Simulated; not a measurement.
Consider EuSi3Rh, space group I4mm.

```cif
data_structure
_symmetry_space_group_name_H-M 'P 1'
_symmetry_Int_Tables_number 1
_cell_length_a 5.7701
_cell_length_b 5.7701
_cell_length_c 11.5401
_cell_angle_alpha 137.199
_cell_angle_beta 137.199
_cell_angle_gamma 62.132
_cell_volume 175.27
loop_
_atom_site_label
_atom_site_type_symbol
_atom_site_fract_x
_atom_site_fract_y
_atom_site_fract_z
_atom_site_occupancy
Eu1 Eu 0.00260 0.00260 0.00000 1
Eu2 Eu 0.00260 0.00260 0.50000 1
Si3 Si 0.41406 0.41406 0.00000 1
Si4 Si 0.41406 0.41406 0.50000 1
Si5 Si 0.26335 0.76335 0.25000 1
Si6 Si 0.26335 0.76335 0.75000 1
Si7 Si 0.76335 0.26335 0.25000 1
Si8 Si 0.76335 0.26335 0.75000 1
Rh9 Rh 0.65464 0.65464 0.00000 1
Rh10 Rh 0.65464 0.65464 0.50000 1
```

Computed with an electronic-structure code: PBEsol with U = 6 eV on Eu f; plane-wave spin-polarised DFT, collinear, default PAW files, self-consistent single point. Settings: cutoff 420 eV, 12×12×6 k-mesh, Fermi-Dirac occupations, smearing width 0.05 eV, search for lower states off, initial order antiferro q=(0,0,1/2) +-, supercell matrix ([1, 0, 0], [0, 1, 0], [0, 0, 2]), start orbitals atoms, starting moments 7 -7 0 0 0 0 0 0 0 0 μB. Functional: PBEsol with U = 6 eV on Eu f. The cell is a computed entry of a database, at its computed volume; whether it is the phase that this substance takes at low temperature was not checked, so the results belong to this structure alone. The program's own search for lower states was off in the run that this rests on. The 4f shell is half filled, so it carries no orbital moment to first order.

**Question.** Give the site moment at this level of theory.

By Hund's rule a half-filled 4f shell holds seven parallel spins, so Eu carries about 7 μB. Opposed moments of equal size cancel, so the cell has no net moment. Symmetry leaves 4 kinds of site among the 10 atoms, and equivalent atoms carry values of equal size. Of the site moment by atom, the largest in size is 6.84 μB, on Eu1.

Site moment by atom:

| atom | site moment (μB) |
| --- | --- |
| Eu1 | 6.84 |
| Eu2 | -6.84 |
| Si3 | 0.00 |
| Si4 | 0.00 |
| Si5 | 0.00 |
| Si6 | 0.00 |
| Si7 | 0.00 |
| Si8 | 0.00 |
| Rh9 | -0.01 |
| Rh10 | 0.01 |

Run time: 68 s on 4 threads of Intel Xeon Platinum 8175M at 2.50GHz (Skylake/Cascade Lake), shared host (SCF, PBEsol+U, spin-polarised, EuSi3Rh, 10 atoms, k-mesh 12×12×6, cutoff 420 eV).

[Logs and program files are shortened in this print: banners, set-up blocks, solver, clock and traceback lines can be left out without a mark of their own.]

[Logs are printed without paths, hosts, clocks, repeated set-up lines and the standing remarks that a program may print on its own settings, such as how far it seeks lower states.]

[Hosts, paths, dates, database ids (printed as entryN), source tags and the programs' standing remarks are cut or masked in the printed files.]

[Where a cell is said to come from a database of computed structures, the database is the Materials Project.]
